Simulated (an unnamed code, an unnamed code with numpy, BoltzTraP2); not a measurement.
# CdS (Hawleyite): |S| of holes against n = N_ionised, fitted and tested on a withheld row

System: CdS (Hawleyite), 1 Cd and 1 S in the cell, space group F-43m. Cell as run: a = 4.070, b = 4.070, c = 4.070 Å, angles 60.0, 60.0, 60.0°, 2 atoms. From the study “What limits the mobility in CdS (Hawleyite)”.

Method: DFT LDA, scalar-relativistic, plane waves, PAW (unnamed code). Settings shared by all rows: cutoff 420 eV. The relaxation-time mobilities include in-scattering, computed again from the inputs after a first pass without it. The continuum model cannot tell whether a carrier traps itself on a few atoms, as holes do in many halides and oxides. Two models stand side by side: the polaron model dresses the carrier and counts polar modes alone, while the relaxation-time model keeps the bare mass and adds acoustic and impurity scattering, so their mobilities need not agree. Hellwarth's formula also reads low where kT is well under the phonon energy, by about 3kT/2ħω. These are closed-form models on parabolic, isotropic bands, good for trends.

Parabolic valleys; elastic rates added, polar scattering with in-scattering (Rode's ladder).

Computed values, one withheld:

```csv
n = N_ionised (cm⁻³),|S| of holes (μV/K)
1.000e15,1144
1.000e16,946
1.000e17,?
1.000e18,567
1.000e19,385
1.000e20,194
```

**Question.** Choose a law, fit it, and give the withheld |S| of holes (n = N_ionised = 1.000e17 cm⁻³).

**Law.** For a non-degenerate semiconductor the Seebeck coefficient moves by (k/e) ln 10 = 198 μV/K for each decade of carriers, a straight line in log10 n. Only rows with |S| over 200 μV/K (a picked bound, near the onset of degeneracy) and past any maximum of |S| are used. In symbols, S = c0 + c1 log10 n, with |S| of holes in μV/K.

**Fit.** Least squares on 4 rows: the means are 17 for log10 n and 760.5 for the value; the sums about the means are Sxx = 10 and Sxy = -1897. So c1 = Sxy/Sxx = -189.7 and c0 = 760.5 − c1 × 17 = 3985.4.

```csv
n = N_ionised (cm⁻³),log10 n,computed,fit,computed − fit
1.000e15,15,1144,1139.9,4.1
1.000e16,16,946,950.2,-4.2
1.000e18,18,567,570.8,-3.8
1.000e19,19,385,381.1,3.9
```

The slope is -190 μV/K a decade, 96 % of the non-degenerate 198.

**Prediction.** At n = N_ionised = 1.000e17 cm⁻³, log10 n = 17, so the law predicts 760.5 μV/K. The computed value is 752 μV/K, 8.5 below the prediction (1.1 % of it). The row lies between fitted rows, so this is an interpolation. The miss is 2.1 times the rms residual of the fit, 4.0.

Wall times in the study that this comes from, which may hold more runs than are used here (LDA, CdS, 2 atoms), all on 2 threads of AMD EPYC 9B45 (Zen 5), shared host:

| program | run | k-mesh | cutoff | dense mesh | runs | wall time |
| --- | --- | --- | --- | --- | --- | --- |
| unnamed code | SCF | 6×6×6 | 420 eV | – | 2 | 0.73 to 5.5 s each |
| unnamed code | cell relaxation | 8×8×8 | 420 eV | – | 3 | 0.87 to 13 s each |
| unnamed code | SCF | 8×8×8 | 420 eV | – | 1 | 0.58 s |
| unnamed code | SCF, dense-mesh levels and bands, from a saved state | 8×8×8 | 420 eV | 20×20×20 | 1 | 2.8 s |
| unnamed code | SCF and states at listed k-points, from a saved state | 8×8×8 | 420 eV | – | 1 | 1.4 s |
| BoltzTraP2 | BoltzTraP2 interpolation and integration | – | – | 20×20×20 | 1 | 3.6 s |
| unnamed code | SCF and states at listed k-points | 6×6×6 | 420 eV | – | 4 | 0.42 to 0.64 s each |
| unnamed code | relaxation of atoms and states at listed k-points | 6×6×6 | 420 eV | – | 2 | 1.6 to 1.8 s each |
| unnamed code | DFPT phonons | 8×8×8 | 420 eV | – | 1 | 10 s |

[Launcher and loader lines and one remark on files are left out of these logs.]

[Logs are printed without paths, hosts, clocks, repeated set-up lines and the standing remarks that a program may print on its own settings, such as how far it seeks lower states.]

[Hosts, paths, dates, database ids (printed as entryN), source tags and the programs' standing remarks are cut or masked in the printed files.]
